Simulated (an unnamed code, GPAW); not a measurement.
## MoS2 sheet: optical absorption

A sheet has no bulk dielectric constant, so the results for MoS2 are given per area. The cell is first relaxed with the unnamed code.

Program: GPAW 26.7.0. Level of theory: DFT, LDA, plane-wave PAW (GPAW data sets), scalar-relativistic, RPA, optical limit. Results are calculated unless marked as measured.

## Step 1: Set-up

The cell holds 3 atoms: 1 Mo and 2 S. Cell: a = 3.169 Å, b = 3.169 Å, c = 30.061 Å, α = 90.0°, β = 90.0°, γ = 120.0°. It derives from MoS2. One layer cut from layered MoS2. Vacuum lies along c. The height across the vacuum is the one that the program set for its solve, not the one typed.

## Step 2: Relaxation

Spectra hang on bond lengths, so the cell is first brought to its minimum.

This step: DFT, LDA, plane-wave PAW, default files, scalar-relativistic, relaxation (unnamed code).

Contents of input.yaml:

```yaml
crystal:
  lattice:
    - [3.169, 0.0, 0.0]
    - [-1.5845, 2.7444345, 0.0]
    - [0.0, 0.0, 19.130296]
  atoms:
    - { symbol: Mo, position: [0.0, 0.0, 0.5] }
    - { symbol: S, position: [0.66666667, 0.33333333, 0.41818485] }
    - { symbol: S, position: [0.66666667, 0.33333333, 0.58181515] }
  periodic: [true, true, false]
kpoints:
  mp_grid: { grid: [8, 8, 1] }
scf:
  occupations: { method: fermi_dirac, width: 0.05 }
hamiltonian:
  xc: lda
output:
  forces: true
  stress: true
  write_density: true
  write_potential: true
  elf: true
  volumetric_format: npy
relax:
  f_tol: 0.02
  max_steps: 50
  cell: {}
```

Started as:

```sh
$ dft run input.yaml --threads 1 --pin off --max-ram 4096MiB --backend cpu --events-out ev --progress --plain --runs-dir out
```

Numbers of over 12 decimals in the logs are rounded to 6 here.

The log of the run:

```text
Warning: crystal.periodic: the lattice vector that does not repeat stood 0.000° off the slab's normal, 19.130 Å along it as the deck builds it. The run solves the slab on a vector along the normal, 30.061 Å long, with every atom where it was (on the deck's vector they left 16.00 Å outside them, and the widest stretch free of ions among them is 1.57 Å). A fractional position that the run reports is one of the run's ce [...]
crystal.periodic: the lattice vector that does not repeat stood 0.000° off the slab's normal, 19.130 Å along it as the deck builds it. The run solves the slab on a vector along the normal, 30.061 Å long, with every atom where it was (on the deck's vector they left 16.00 Å outside them, and the widest stretch free of ions among them is 1.57 Å). A fractional position that the run reports is one of the run's cell, which [...]
Engine: dft, aarch64-unknown-linux-gnu
Pseudopotentials: kind: paw
Pseudopotential: Mo, paw, valence charge 14, recommended cutoff 420 eV (normal), Mo.paw
Pseudopotential: S, paw, valence charge 6, recommended cutoff 420 eV (normal), S.paw
Functional definition: SPW92
  exchange = slater_x
  correlation = pw_c
Crystal: 3 atoms, lattice volume = 261.440 Å³
Basis set: ecut = 420 eV, 5093 PW (Γ)
Bands: 17, of which v1, the nominal top of the filled ones, is band 13 counted from 1 (12 counted from 0)
Symmetry: 12 space group operations
Space group: P-6m2 (ITA 187), of the structure as read, at distance tolerance 6.4e-5 Å
k-points: 10 of 64 (time reversal used)
Non-local potential: Mo, projectors of the file, l = 0: 3, l = 1: 2, l = 2: 2, l = 3: 1
Non-local potential: S, projectors of the file, l = 0: 2, l = 1: 2, l = 2: 2
PAW form: soft (Blöchl's): semilocal exchange-correlation on the pseudo side does not see the compensation charge
PAW frozen core: Mo, regenerated for the run's functional, and the local potential with it (the file was generated under x = pbe(κ = 0.804, μ = 0.219515), c = pbe(β = 0.066725))
PAW frozen core: S, regenerated for the run's functional, and the local potential with it (the file was generated under x = pbe(κ = 0.804, μ = 0.219515), c = pbe(β = 0.066725))
PAW one-centre angular grid: Mo, 590 points (default); XC on 64 Gauss nodes
PAW one-centre angular grid: S, 110 points (default); XC on 64 Gauss nodes
Initial density: superposition of atomic densities (neutral atoms: chi_scale 0, normalization atom), corrected by the library's trained network
Initial wavefunctions: pseudopotential atomic-orbital guess
Functional: x = slater, c = lda
SCF iter   1: F=—  HF=-6584.737361 eV  |F-HF|=—  |Δ(HF+E_count)|=         —  Δρ=3.66e-3  dr2=3.41e-2  ethr=1.77e-3  ⟨swp⟩=14.5  Hψ=1677  notcnv=0
preconditioner: auto → none  [insulator: Δε(μ)=1.891 eV  Ē_g=8.000 eV  σ=0.050 eV  W_gap=1.00  n_scr=16 (ndim 8)  ℏωp=9.7 eV  f_vac=0.766  D(μ)=0.00/eV (n_scr^D=0)  ε∞_Penn≈2.5]
SCF iter   2: F=—  HF=-6584.756407 eV  |F-HF|=—  |Δ(HF+E_count)|=   1.90e-2  Δρ=4.33e-3  dr2=1.43e-1  ethr=1.31e-4  ⟨swp⟩=4.3  Hψ=510  notcnv=0
SCF iter   3: F=—  HF=-6584.737637 eV  |F-HF|=—  |Δ(HF+E_count)|=   1.88e-2  Δρ=1.54e-3  dr2=6.37e-3  ethr=1.31e-4  ⟨swp⟩=3.0  Hψ=337  notcnv=0
SCF iter   4: F=—  HF=-6584.737927 eV  |F-HF|=—  |Δ(HF+E_count)|=   2.89e-4  Δρ=2.59e-4  dr2=1.57e-4  ethr=2.45e-5  ⟨swp⟩=2.4  Hψ=300  notcnv=0
SCF iter   5: F=—  HF=-6584.737951 eV  |F-HF|=—  |Δ(HF+E_count)|=   2.46e-5  Δρ=4.70e-5  dr2=3.40e-6  ethr=6.03e-7  ⟨swp⟩=3.5  Hψ=410  notcnv=0
SCF iter   6: F=—  HF=-6584.737944 eV  |F-HF|=—  |Δ(HF+E_count)|=   7.35e-6  Δρ=1.47e-5  dr2=3.08e-7  ethr=1.31e-8  ⟨swp⟩=3.6  Hψ=377  notcnv=0
SCF iter   7: F=-6584.737944 eV  HF=-6584.737944 eV  |F-HF|=1.73e-10  |Δ(HF+E_count)|=   1.53e-7  Δρ=3.27e-6  dr2=1.16e-8  ethr=3.85e-10  ⟨swp⟩=15.4  Hψ=1719  notcnv=0
SCF 1 converged in 7 iterations: F = -6584.737944 eV  dr2 = 1.16e-8
  greatest PAW one-centre occupation: 0.999 electrons in one spin orbital (limit 2), on the Mo atom at site 0 (counted from 0), in its partial waves of l = 0
relax step   1: F+E_penalty+E_count = -6584.73794412 eV  Δ(F+E_penalty+E_count) = +0.000e0 eV  max|allowed force component| = 5.581e-1 eV/Å  Δτ_max = 0.0000 Å  P = -3.753 N/m  Ω = 261.440 Å³  fix = [c, alpha, beta]  reactions: c +0.000 N/m  (7 SCF iters, dr2 threshold 1.00e-7 eV, accepted)
Crystal: 3 atoms, lattice volume = 252.584 Å³
Basis set: ecut = 420 eV, 4913 PW (Γ)
Initial density: handed on by an earlier stage of this run
Initial wavefunctions: those handed on with the density
iter 1 solved again at ethr=5.31e-5 eV; its pass at ethr=3.10e-3 eV (dr2=1.38e-2 eV) is discarded
SCF iter   1: F=—  HF=-6584.780443 eV  |F-HF|=—  |Δ(HF+E_count)|=         —  Δρ=1.47e-3  dr2=1.86e-2  ethr=5.31e-5  ⟨swp⟩=3.6  Hψ=1730  notcnv=0
eigensolver tolerance schedule calibrated: the retry pair's looser diagonalisation under-reported the residual by θ = 0.26 (0.15/decade); ethr = c·dr2/N_el runs at the constant in force after the calibration composes with the one it found (an armed cap, an earlier calibration), c = 4.6e-2
preconditioner: auto → none  [insulator: Δε(μ)=2.130 eV  Ē_g=8.298 eV  σ=0.050 eV  W_gap=1.00  n_scr=16 (ndim 8)  ℏωp=9.9 eV  f_vac=0.766  D(μ)=0.00/eV (n_scr^D=0)  ε∞_Penn≈2.4]
SCF iter   2: F=—  HF=-6584.787376 eV  |F-HF|=—  |Δ(HF+E_count)|=   6.93e-3  Δρ=2.84e-3  dr2=7.39e-2  ethr=3.31e-5  ⟨swp⟩=4.3  Hψ=498  notcnv=0  recentre
SCF iter   3: F=—  HF=-6584.777309 eV  |F-HF|=—  |Δ(HF+E_count)|=   1.01e-2  Δρ=7.11e-4  dr2=2.68e-3  ethr=3.31e-5  ⟨swp⟩=3.9  Hψ=443  notcnv=0
SCF iter   4: F=—  HF=-6584.776827 eV  |F-HF|=—  |Δ(HF+E_count)|=   4.82e-4  Δρ=2.16e-4  dr2=5.18e-5  ethr=4.76e-6  ⟨swp⟩=3.3  Hψ=381  notcnv=0
SCF iter   5: F=—  HF=-6584.776826 eV  |F-HF|=—  |Δ(HF+E_count)|=   8.75e-7  Δρ=4.08e-5  dr2=2.16e-6  ethr=9.19e-8  ⟨swp⟩=3.0  Hψ=384  notcnv=0
SCF iter   6: F=-6584.776826 eV  HF=-6584.776826 eV  |F-HF|=9.28e-8  |Δ(HF+E_count)|=   6.40e-8  Δρ=1.12e-5  dr2=1.88e-7  ethr=5.32e-10  ⟨swp⟩=16.7  Hψ=1925  notcnv=0
SCF 2 converged in 6 iterations: F = -6584.776826 eV  dr2 = 1.88e-7
relax step   2: F+E_penalty+E_count = -6584.77682577 eV  Δ(F+E_penalty+E_count) = -3.888e-2 eV  max|allowed force component| = 7.893e-2 eV/Å  Δτ_max = 0.0145 Å  P = +0.464 N/m  Ω = 252.584 Å³  energy of the carried Pulay correction = +1.495e-4 eV  fix = [c, alpha, beta]  reactions: c +0.000 N/m  (6 SCF iters, dr2 threshold 3.00e-7 eV, accepted)
Crystal: 3 atoms, lattice volume = 253.419 Å³
Basis set: ecut = 420 eV, 4937 PW (Γ)
iter 1 solved again at ethr=1.05e-6 eV; its pass at ethr=3.10e-3 eV (dr2=2.74e-4 eV) is discarded
SCF iter   1: F=—  HF=-6584.777418 eV  |F-HF|=—  |Δ(HF+E_count)|=         —  Δρ=1.78e-4  dr2=2.55e-4  ethr=1.05e-6  ⟨swp⟩=4.1  Hψ=1550  notcnv=0
preconditioner: auto → none  [insulator: Δε(μ)=2.160 eV  Ē_g=8.275 eV  σ=0.050 eV  W_gap=1.00  n_scr=16 (ndim 8)  ℏωp=9.9 eV  f_vac=0.766  D(μ)=0.00/eV (n_scr^D=0)  ε∞_Penn≈2.4]
SCF iter   2: F=—  HF=-6584.777525 eV  |F-HF|=—  |Δ(HF+E_count)|=   1.07e-4  Δρ=3.49e-4  dr2=1.09e-3  ethr=9.80e-7  ⟨swp⟩=3.6  Hψ=385  notcnv=0  recentre
SCF iter   3: F=—  HF=-6584.777371 eV  |F-HF|=—  |Δ(HF+E_count)|=   1.54e-4  Δρ=5.45e-5  dr2=9.78e-6  ethr=9.80e-7  ⟨swp⟩=3.0  Hψ=307  notcnv=0
SCF iter   4: F=—  HF=-6584.777371 eV  |F-HF|=—  |Δ(HF+E_count)|=   2.62e-7  Δρ=2.45e-5  dr2=9.69e-7  ethr=3.76e-8  ⟨swp⟩=3.5  Hψ=391  notcnv=0
SCF iter   5: F=—  HF=-6584.777371 eV  |F-HF|=—  |Δ(HF+E_count)|=   2.12e-8  Δρ=1.03e-5  dr2=3.38e-7  ethr=1.15e-9  ⟨swp⟩=16.3  Hψ=1866  notcnv=0
SCF iter   6: F=-6584.777371 eV  HF=-6584.777371 eV  |F-HF|=5.65e-9  |Δ(HF+E_count)|=   9.65e-8  Δρ=2.44e-6  dr2=1.05e-8  ethr=1.15e-9  ⟨swp⟩=14.0  Hψ=1564  notcnv=0
SCF 3 converged in 6 iterations: F = -6584.777371 eV  dr2 = 1.05e-8
relax step   3: F+E_penalty+E_count = -6584.77737099 eV  Δ(F+E_penalty+E_count) = -5.452e-4 eV  max|allowed force component| = 1.021e-2 eV/Å  Δτ_max = 0.0026 Å  P = -0.024 N/m  Ω = 253.419 Å³  energy of the carried Pulay correction = +1.352e-4 eV  fix = [c, alpha, beta]  reactions: c +0.000 N/m  (6 SCF iters, dr2 threshold 3.00e-7 eV, accepted)
Initial wavefunctions: pseudopotential atomic-orbital guess (no wavefunctions were taken with the density)
iter 1 solved again at ethr=1.93e-7 eV; its pass at ethr=3.10e-3 eV (dr2=5.03e-5 eV) is discarded
SCF iter   1: F=—  HF=-6584.777257 eV  |F-HF|=—  |Δ(HF+E_count)|=         —  Δρ=9.98e-6  dr2=3.59e-8  ethr=1.93e-7  ⟨swp⟩=6.4  Hψ=2636  notcnv=0
preconditioner: auto → none  [insulator: Δε(μ)=2.155 eV  Ē_g=8.274 eV  σ=0.050 eV  W_gap=1.00  n_scr=16 (ndim 8)  ℏωp=9.9 eV  f_vac=0.766  D(μ)=0.00/eV (n_scr^D=0)  ε∞_Penn≈2.4]
SCF iter   2: F=—  HF=-6584.777250 eV  |F-HF|=—  |Δ(HF+E_count)|=   7.27e-6  Δρ=5.11e-6  dr2=9.51e-9  ethr=1.38e-10  ⟨swp⟩=4.9  Hψ=553  notcnv=0
SCF iter   3: F=—  HF=-6584.777250 eV  |F-HF|=—  |Δ(HF+E_count)|=   8.36e-9  Δρ=2.26e-6  dr2=1.17e-8  ethr=3.66e-11  ⟨swp⟩=3.2  Hψ=343  notcnv=0
SCF iter   4: F=—  HF=-6584.777250 eV  |F-HF|=—  |Δ(HF+E_count)|=   1.62e-9  Δρ=1.31e-6  dr2=1.54e-8  ethr=3.66e-11  ⟨swp⟩=2.5  Hψ=277  notcnv=0
SCF iter   5: F=—  HF=-6584.777250 eV  |F-HF|=—  |Δ(HF+E_count)|=   1.69e-9  Δρ=5.97e-7  dr2=3.20e-9  ethr=3.66e-11  ⟨swp⟩=2.0  Hψ=202  notcnv=0
SCF iter   6: F=—  HF=-6584.777250 eV  |F-HF|=—  |Δ(HF+E_count)|=  4.38e-10  Δρ=1.36e-7  dr2=1.56e-10  ethr=1.23e-11  ⟨swp⟩=2.3  Hψ=241  notcnv=0
SCF iter   7: F=-6584.777250 eV  HF=-6584.777250 eV  |F-HF|=2.91e-11  |Δ(HF+E_count)|=  1.64e-11  Δρ=3.39e-8  dr2=6.60e-12  ethr=1.00e-12  ⟨swp⟩=10.9  Hψ=1507  notcnv=0
SCF 4 converged in 7 iterations: F = -6584.777250 eV  dr2 = 6.60e-12
relax step   4: F+E_penalty+E_count = -6584.77724957 eV  Δ(F+E_penalty+E_count) = +1.214e-4 eV  max|allowed force component| = 1.013e-2 eV/Å  Δτ_max = 0.0000 Å  P = -0.025 N/m  Ω = 253.419 Å³  fix = [c, alpha, beta]  reactions: c +0.000 N/m  stress off target by 2.48e-2 N/m on what of the cell is left free  SCF on the basis re-selected at this cell (its energy is not comparable with the rows above)  (7 SCF iters)
basis re-selected at this cell: Δ(F+E_penalty+E_count) = +1.214e-4 eV, ΔP = -0.001 N/m vs the last step (what re-selecting the basis moved, of the pressure what is left beyond the Pulay correction that the steps carried, after the strain that the cell walked since its last selection, with what the two solves' SCF thresholds leave and, on support functions, any second-order correction that the steps lacked; it is no m [...]
WARN: The output density's exchange-correlation potential varies sharply where the density is thin. Do not read a vacuum level from v_tot or v_xc, or from such a field of the output density. On a cell that repeats whose density bears no net charge and no dipole along the vacuum's axis use v_es (v_loc + v_h of the components); under efield.dipole_correction with no amplitude use v_es + v_field, which holds any externa [...]
SCF converged after 7 iterations
Free energy (F): -6584.777250 eV
Harris-Foulkes:  -6584.777250 eV  (|F-HF|=2.91e-11)
Internal energy: -6584.777250 eV  (E = F + TS)
E sigma→0 (E₀):  -6584.777250 eV
Fermi energy:    -5.222067 eV
--- Per-component energies (eV) ---
  E_band       = -581.589214
  E_kinetic    = 659.531995
  E_local      = -46006.273068  (includes V_loc(G=0)·N_el)
  E_nonlocal   = 206.355995
  E_hartree    = 22561.624829
  E_xc         = -376.576188
  E_vxc        = -406.257789  (∫ρ·V_xc dr)
  E_paw        = -4226.890084  (= ΣΔE_a)
  E_vpaw       = -158.195767  (= ΣTr[D̂ρ^β])
  E_aug_tail   = 0.000021  (compensation charges beyond the density's cutoff)
  E_ewald      = 20596.670039
  E_core_change = 0.779211  (= ΣΔE_core)
  E_smearing   = -0.000000  (= −TS)
  E_closure    = -0.000000  (closes the sum)
  Σ components = -6584.777250   (vs F -6584.777250, Δ=0.00e0)
--- Forces (eV/Å), atoms counted from 1 ---
  atom   1  Mo     0.00000000     0.00000000     0.00000000
  atom   2  S     -0.00000000     0.00000000     0.01013458
  atom   3  S     -0.00000000     0.00000000    -0.01013458
  max |Σ_I F_I| component: 1.57e-16 eV/Å
--- 2D stress c σ (N/m, compression-positive) ---
       -0.024840       0.000000       0.000000
        0.000000      -0.024840       0.000000
        0.000000       0.000000       0.000000
  P = ½ c Tr σ = -0.0248 N/m
--- Band table (eV; the first three rows and the last of 10) ---
  k-point 0: bands = [... 9 lower, -8.0496, -7.6147, -7.6147, -6.2700, -3.2055, -3.2055, -2.9171, -2.9171]
  k-point 1: bands = [... 9 lower, -8.5362, -7.9814, -7.2014, -6.3759, -3.5370, -3.4436, -3.1851, -2.8058]
  k-point 2: bands = [... 9 lower, -8.6657, -7.8821, -7.4759, -6.9463, -3.9547, -3.6311, -3.1099, -2.1253]
  k-point 9: bands = [... 9 lower, -9.4018, -9.2432, -8.2020, -6.2955, -4.1149, -2.9906, -2.5500, -1.0942]
--- Relaxed structure (3 steps of the walk, 3 accepted, 1 SCFs on fresh bases) ---
  F+E_penalty+E_count = -6584.77724957 eV   max|allowed force component| = 1.013e-2 eV/Å   (the final SCF, on the basis selected at the relaxed cell)
  cell:  # Å, volume = 253.4188 Å³
    - [3.120006, 0.0, 0.0]
    - [-1.560003, 2.702004, 0.0]
    - [0.0, 0.0, 30.060592]
  atoms:
    - { symbol: Mo, position: [-2.4671622953265834e-17, -4.934324549294137e-17, 0.318196] }
    - { symbol: S, position: [0.666667, 0.333333, 0.266524] }
    - { symbol: S, position: [0.666667, 0.333333, 0.369868] }
```

Run time: 19 s. Hardware: 1 thread of Arm Neoverse V2, shared host; peak memory 0.38 GiB.

With the open boundary the program solves in a cell lengthened to 30.1 Å along the normal; volumes below are of that cell.

Relaxation path:

| step | energy less that of the first step (eV) | largest force component (eV/Å) | volume (Å³) |
| --- | --- | --- | --- |
| 1 | 0.0000 | 0.5581 | 261.44 |
| 2 | -0.0389 | 0.0789 | 252.58 |
| 3 | -0.0394 | 0.0102 | 253.42 |
| 4* | -0.0393 | 0.0101 | 253.42 |

Relaxation steps marked * repeat the geometry before them on a plane-wave basis chosen anew for their cell, so energy and pressure can jump there.

Forces are held to the 12 operations that the run works with; a distortion that breaks them can't arise in this run.

| cell as run | before | after | change |
| --- | --- | --- | --- |
| a (Å) | 3.169 | 3.120 | -1.5 % |
| b (Å) | 3.169 | 3.120 | -1.5 % |

The atoms that moved most (Å, along periodic axes as changes of fractional coordinates times the final cell, across vacuum about the mean position):

| atom | dx | dy | dz | length |
| --- | --- | --- | --- | --- |
| S3 | 0.000 | 0.000 | -0.012 | 0.012 |
| S2 | 0.000 | 0.000 | 0.012 | 0.012 |

The relaxed structure:

```
Mo S
1.0
     3.12001    0.00000    0.00000
    -1.56000    2.70200    0.00000
     0.00000    0.00000   30.06059
Mo S
1 2
Cartesian
  0.0000 0.0000 9.5651
  1.5600 0.9007 8.0119
  1.5600 0.9007 11.1184
```

The relaxation ends with a largest force component of 0.010 eV/Å.

(Part 1 of 2 ends here.)

[Machine, clock and banner lines and Python warnings are left out of the logs.]

[Logs are printed without paths, hosts, clocks, repeated set-up lines and the standing remarks that a program may print on its own settings, such as how far it seeks lower states.]

[Hosts, paths, dates, database ids (printed as entryN), source tags and the programs' standing remarks are cut or masked in the printed files.]
